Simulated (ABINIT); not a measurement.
**KCl (Pm-3m): G0W0 with ABINIT, start to end**

How does a plane-wave GW calculation on KCl (Pm-3m) run from the first input to the gap?

Method: LDA and many-body steps on it, plane waves, in ABINIT 10.8.3.

Report form: the programs' logs are mostly left out.

**1. Set-up**

It takes space group Pm-3m (No. 221, cubic). The conventional cell has a = 3.839 Å, b = 3.839 Å, c = 3.839 Å, α = 90.00°, β = 90.00°, γ = 90.00°. K has 8 Cl at 3.32 Å nearest. Nearest to Cl lie 8 K at 3.32 Å. Farther neighbours and most contacts between anions are not listed.

Structure file:

```cif
data_structure
_symmetry_space_group_name_H-M 'Pm-3m'
_symmetry_Int_Tables_number 221
_cell_length_a 3.8392
_cell_length_b 3.8392
_cell_length_c 3.8392
_cell_angle_alpha 90.000
_cell_angle_beta 90.000
_cell_angle_gamma 90.000
_cell_volume 56.59
loop_
_atom_site_label
_atom_site_type_symbol
_atom_site_symmetry_multiplicity
_atom_site_Wyckoff_symbol
_atom_site_fract_x
_atom_site_fract_y
_atom_site_fract_z
_atom_site_occupancy
K1 K 1 a 0.00000 0.00000 0.00000 1
Cl1 Cl 1 b 0.50000 0.50000 0.50000 1
```

The cell and positions are those that the Materials Project relaxed with its own functionals (PBE, PBE+U or r2SCAN), kept fixed. This is not the form that KCl usually takes at ambient conditions.

**2. Ground state**

This step: ABINIT 10.8.3; DFT, LDA, plane waves, norm-conserving pseudopotentials.

The ground-state density comes first.

The input, run.abi:

```
acell 3*1.0 Angstrom
rprim 
  3.839196000000 0.000000000000 0.000000000000
  0.000000000000 3.839196000000 0.000000000000
  0.000000000000 0.000000000000 3.839196000000
ntypat 2
znucl 19 17
natom 2
typat 1 2
xred 
  0.000000000000 0.000000000000 0.000000000000
  0.500000000000 0.500000000000 0.500000000000
pp_dirpath "pseudos"
pseudos "K.upf, Cl.upf"
ecut 32
ngkpt 6 6 6
nshiftk 1
shiftk 0 0 0
kptopt 1
chksymbreak 0
nband 13
occopt 1
tolvrs 1e-10
nstep 60
prtwf 0
optforces 0
optstress 0
indata_prefix "in"
outdata_prefix "out"
tmpdata_prefix "tmp"
```

Command:

```sh
$ OMP_NUM_THREADS=1 mpirun -n 4 abinit run.abi > log
```

Run time: 6.9 s. Hardware: 4 MPI ranks of Arm Neoverse V2, shared host; peak memory 0.29 GiB.

This step gave:

| Property | Result |
| --- | --- |
| total energy | -1264.2589 eV |
| gap | 4.364 eV |
| k of the valence top | 0.5, 0.5, 0 |
| k of the conduction bottom | 0, 0, 0 |
| least direct gap | 4.575 eV |

The gap is indirect, with the least direct gap 0.21 eV higher.

**3. Bands along the symmetry lines**

Levels along a band path, at the cheap level, show where the edges lie and whether the meshes to come will hold them.

The input, run.abi:

```
acell 3*1.0 Angstrom
rprim 
  3.839196000000 0.000000000000 0.000000000000
  0.000000000000 3.839196000000 0.000000000000
  0.000000000000 0.000000000000 3.839196000000
ntypat 2
znucl 19 17
natom 2
typat 1 2
xred 
  0.000000000000 0.000000000000 0.000000000000
  0.500000000000 0.500000000000 0.500000000000
pp_dirpath "pseudos"
pseudos "K.upf, Cl.upf"
ecut 32
iscf -2
irdden 1
kptopt 0
nkpt 50
kpt 
  0.00000000 0.00000000 0.00000000
  0.00000000 0.06250000 0.00000000
  0.00000000 0.12500000 0.00000000
  0.00000000 0.18750000 0.00000000
  0.00000000 0.25000000 0.00000000
  0.00000000 0.31250000 0.00000000
  0.00000000 0.37500000 0.00000000
  0.00000000 0.43750000 0.00000000
  0.00000000 0.50000000 0.00000000
  0.06250000 0.50000000 0.00000000
  0.12500000 0.50000000 0.00000000
  0.18750000 0.50000000 0.00000000
  0.25000000 0.50000000 0.00000000
  0.31250000 0.50000000 0.00000000
  0.37500000 0.50000000 0.00000000
  0.43750000 0.50000000 0.00000000
  0.50000000 0.50000000 0.00000000
  0.43750000 0.43750000 0.00000000
  0.37500000 0.37500000 0.00000000
  0.31250000 0.31250000 0.00000000
  0.25000000 0.25000000 0.00000000
  0.18750000 0.18750000 0.00000000
  0.12500000 0.12500000 0.00000000
  0.06250000 0.06250000 0.00000000
  0.00000000 0.00000000 0.00000000
  0.06250000 0.06250000 0.06250000
  0.12500000 0.12500000 0.12500000
  0.18750000 0.18750000 0.18750000
  0.25000000 0.25000000 0.25000000
  0.31250000 0.31250000 0.31250000
  0.37500000 0.37500000 0.37500000
  0.43750000 0.43750000 0.43750000
  0.50000000 0.50000000 0.50000000
  0.43750000 0.50000000 0.43750000
  0.37500000 0.50000000 0.37500000
  0.31250000 0.50000000 0.31250000
  0.25000000 0.50000000 0.25000000
  0.18750000 0.50000000 0.18750000
  0.12500000 0.50000000 0.12500000
  0.06250000 0.50000000 0.06250000
  0.00000000 0.50000000 0.00000000
  0.50000000 0.50000000 0.50000000
  0.50000000 0.50000000 0.43750000
  0.50000000 0.50000000 0.37500000
  0.50000000 0.50000000 0.31250000
  0.50000000 0.50000000 0.25000000
  0.50000000 0.50000000 0.18750000
  0.50000000 0.50000000 0.12500000
  0.50000000 0.50000000 0.06250000
  0.50000000 0.50000000 0.00000000
istwfk *1
nband 15
nbdbuf 2
tolwfr 1e-08
nstep 40
prtwf 0
prtvol 0
indata_prefix "in"
outdata_prefix "out"
tmpdata_prefix "tmp"
```

Elapsed: 11 s, on 4 MPI ranks; peak memory 0.28 GiB.

This step gave:

```yaml
gap: 4.364 eV
k_of_the_valence_top: 0.5, 0.5, 0
k_of_the_conduction_bottom: 0, 0, 0
least_direct_gap: 4.575 eV
```

The gap is 4.364 eV, as in the run before at this level.

Electronic bands along the path, in eV, zero at the top of the highest filled band; v1 is the highest filled band, c1 the lowest empty one:

```tsv
point	v4	v3	v2	v1	c1	c2	c3	c4
Γ	-11.30	-0.21	-0.21	-0.21	4.36	6.24	6.24	10.42
halfway	-11.24	-1.15	-0.22	-0.22	5.61	6.74	7.31	10.24
X	-11.16	-1.85	-0.22	-0.22	7.30	7.61	7.90	9.78
halfway	-11.26	-1.55	-0.78	-0.11	6.69	7.29	8.78	9.37
M	-11.24	-1.23	-1.23	0.00	5.81	6.97	8.68	8.68
halfway	-11.21	-1.11	-0.80	-0.17	6.29	7.07	8.09	9.43
Γ	-11.30	-0.21	-0.21	-0.21	4.36	6.24	6.24	10.42
halfway	-11.24	-0.94	-0.82	-0.82	7.17	7.99	7.99	8.72
R	-11.48	-1.37	-1.37	-1.37	8.41	8.41	8.41	9.64
halfway	-11.38	-1.42	-0.84	-0.69	7.28	7.84	8.08	9.31
X	-11.16	-1.85	-0.22	-0.22	7.30	7.61	7.90	9.78
jump to R	-11.48	-1.37	-1.37	-1.37	8.41	8.41	8.41	9.64
halfway	-11.36	-1.30	-1.30	-0.76	6.84	8.35	8.48	8.48
M	-11.24	-1.23	-1.23	0.00	5.81	6.97	8.68	8.68
```

**4. Empty states on the mesh, 4×4×4 mesh, 54 bands**

The sums over transitions need many empty states on a uniform mesh; this step solves for them.

The input, run.abi:

```
acell 3*1.0 Angstrom
rprim 
  3.839196000000 0.000000000000 0.000000000000
  0.000000000000 3.839196000000 0.000000000000
  0.000000000000 0.000000000000 3.839196000000
ntypat 2
znucl 19 17
natom 2
typat 1 2
xred 
  0.000000000000 0.000000000000 0.000000000000
  0.500000000000 0.500000000000 0.500000000000
pp_dirpath "pseudos"
pseudos "K.upf, Cl.upf"
ecut 32
ngkpt 4 4 4
nshiftk 1
shiftk 0 0 0
kptopt 1
chksymbreak 0
iscf -2
irdden 1
istwfk *1
nband 54
nbdbuf 4
tolwfr 1e-09
nstep 60
prtvol 0
indata_prefix "in"
outdata_prefix "out"
tmpdata_prefix "tmp"
```

The job ended after 12 s (4 MPI ranks; peak memory 0.27 GiB; 46 s of CPU time).

Numbers from this step:

* gap: 4.364 eV
* k of the valence top: 0.5, 0.5, 0
* k of the conduction bottom: 0, 0, 0
* least direct gap: 4.575 eV
* k points computed: 10
* lowest point of the top converged band, above the valence top: 40.51 eV

On this mesh the gap is 4.364 eV.

**5. Screening, 4×4×4 mesh, 50 bands, screening to 108.8 eV**

The RPA dielectric matrix is built and inverted for each q.

This step: RPA screening on LDA, plane waves, norm-conserving pseudopotentials.

run.abi: that of step 4 with these lines changed.

```diff
@@ -20,10 +20,11 @@
 chksymbreak 0
-iscf -2
-irdden 1
 istwfk *1
-nband 54
-nbdbuf 4
-tolwfr 1e-09
-nstep 60
-prtvol 0
+occopt 1
+irdwfk 1
+optdriver 3
+nband 50
+ecuteps 4
+inclvkb 2
+awtr 1
+symchi 1
 indata_prefix "in"
```

Run time: 6.8 s. Hardware: 4 MPI ranks; peak memory 0.53 GiB.

This step gave:

- ε∞ with local fields, on this mesh, along the program's q direction: 2.530
- the same without local fields: 2.981
- plasma frequency: 19.75 eV
- plane waves in the screening matrix: 147

Local fields lower ε∞ by 15 %. On a Γ-centred mesh this coarse the value itself is usually too large, while a short band sum pulls it down.

**6. Self-energy, 4×4×4 mesh, 50 bands, screening to 108.8 eV**

The self-energy is evaluated for the states that the input lists, and the levels follow from it, in one-shot runs by the linearised quasiparticle equation.

This step: G0W0 on LDA, plane waves, norm-conserving pseudopotentials.

run.abi: that of step 5 with these lines changed.

```diff
@@ -23,8 +23,17 @@
 irdwfk 1
-optdriver 3
+optdriver 4
 nband 50
+gwcalctyp 0
+ecutsigx 32
+symsigma 1
+nkptgw 2
+kptgw 
+  0.5000000000 0.5000000000 0.0000000000
+  0.0000000000 0.0000000000 0.0000000000
+bdgw 
+  6 10
+  6 11
 ecuteps 4
-inclvkb 2
-awtr 1
-symchi 1
+irdscr 1
+ppmodel 1
 indata_prefix "in"
```

The job ended after 4 s (4 MPI ranks; peak memory 0.59 GiB; 16 s of CPU time).

This step gave:

```yaml
g0w0_gap_on_the_points_computed: 7.350 eV
starting_gap_on_the_mesh: 4.364 eV
k_of_the_valence_top: 0.5, 0.5, 0
k_of_the_conduction_bottom: 0, 0, 0
z_at_the_valence_top: 0.803
z_at_the_conduction_bottom: 0.862
least_direct_g0w0_gap_on_the_computed_points: 7.586 eV
```

The gap on the mesh goes from 4.36 eV to 7.35 eV, a correction of +2.99 eV.

Limits: finite bands, cutoff and mesh; coarse k mesh. v1 is the top filled band, c1 the lowest empty one. The levels before and after the correction (eV, zero at the valence-band top of each column):

```tsv
	conduction bottom	valence top
Kohn-Sham	4.36	0.00
G0W0	7.35	0.00
```

```tsv
	level	energy (eV)
Kohn-Sham	(0.5 0.5 0) v3-v2	-1.235
Kohn-Sham	(0.5 0.5 0) v1	0.000
Kohn-Sham	(0.5 0.5 0) c1	5.807
Kohn-Sham	(0.5 0.5 0) c2	6.971
Kohn-Sham	Γ v3-v1	-0.211
Kohn-Sham	Γ c1	4.364
Kohn-Sham	Γ c2-c3	6.243
G0W0	(0.5 0.5 0) v3-v2	-1.376
G0W0	(0.5 0.5 0) v1	0.000
G0W0	(0.5 0.5 0) c1	9.130
G0W0	(0.5 0.5 0) c2	10.620
G0W0	Γ v3-v1	-0.236
G0W0	Γ c1	7.350
G0W0	Γ c2-c3	9.793
```

**7. Where the time went**

Times are wall times on 4 MPI ranks of Arm Neoverse V2, shared host, good to a factor of about two.

```tsv
step	time	share	memory (GiB)
ground state	6.9 s	17 %	0.29
bands along the symmetry lines	11 s	27 %	0.28
empty states on the mesh	12 s	29 %	0.27
screening	6.8 s	17 %	0.53
self-energy	4 s	10 %	0.59
```

**8. What came out**

```yaml
lda_gap: 4.36 eV, indirect
g0w0_gap_on_the_mesh: 7.35 eV
gw_settings: 4×4×4 mesh, 50 bands, screening to 108.8 eV, Godby-Needs plasmon pole
known_limits: not at the basis limit; coarse k mesh
```

What this shows: G0W0 moves the gap on the mesh from 4.36 eV to 7.35 eV (+2.99 eV), with Z of 0.80 and 0.86 at the edges. Local fields lower the RPA ε∞ on this mesh from 2.98 to 2.53; a Γ-centred mesh this coarse tends to raise both, most where the direct gap is narrow, while a short band sum lowers them. Only 2 of the mesh's irreducible points were corrected, so a valley elsewhere could overtake. Bands and cutoff are finite, so the gap is not at the basis limit. The miss can reach some tenths of an eV and take either sign; the mesh is an error of its own. In the G0W0 run levels were corrected at 2 k points alone, so a gap called «on the mesh» is the least over those, and an edge elsewhere would be missed. The 4×4×4 mesh is coarse for this cell, which bears on the long-range parts of exchange and screening.

[Paths, hosts, dates, memory and timing lines, banners, echoed tables and standing remarks are left out of the program output.]

[Logs are printed without paths, hosts, clocks, repeated set-up lines and the standing remarks that a program may print on its own settings, such as how far it seeks lower states.]

[Runs of the session that timed out or met a known fault of the program may be left out.]

[Hosts, paths, dates, database ids (printed as entryN), source tags and the programs' standing remarks are cut or masked in the printed files.]

[G0W0 gaps are taken among the corrected bands and points alone; a level outside them can change the order at an edge.]

[Where the unnamed code stands beside ABINIT at settings called matched, ABINIT's density can come from a denser mesh and the files from another edition; pairs whose starting gaps differed by over 0.03 eV were left out, so agreement reads better than it is.]
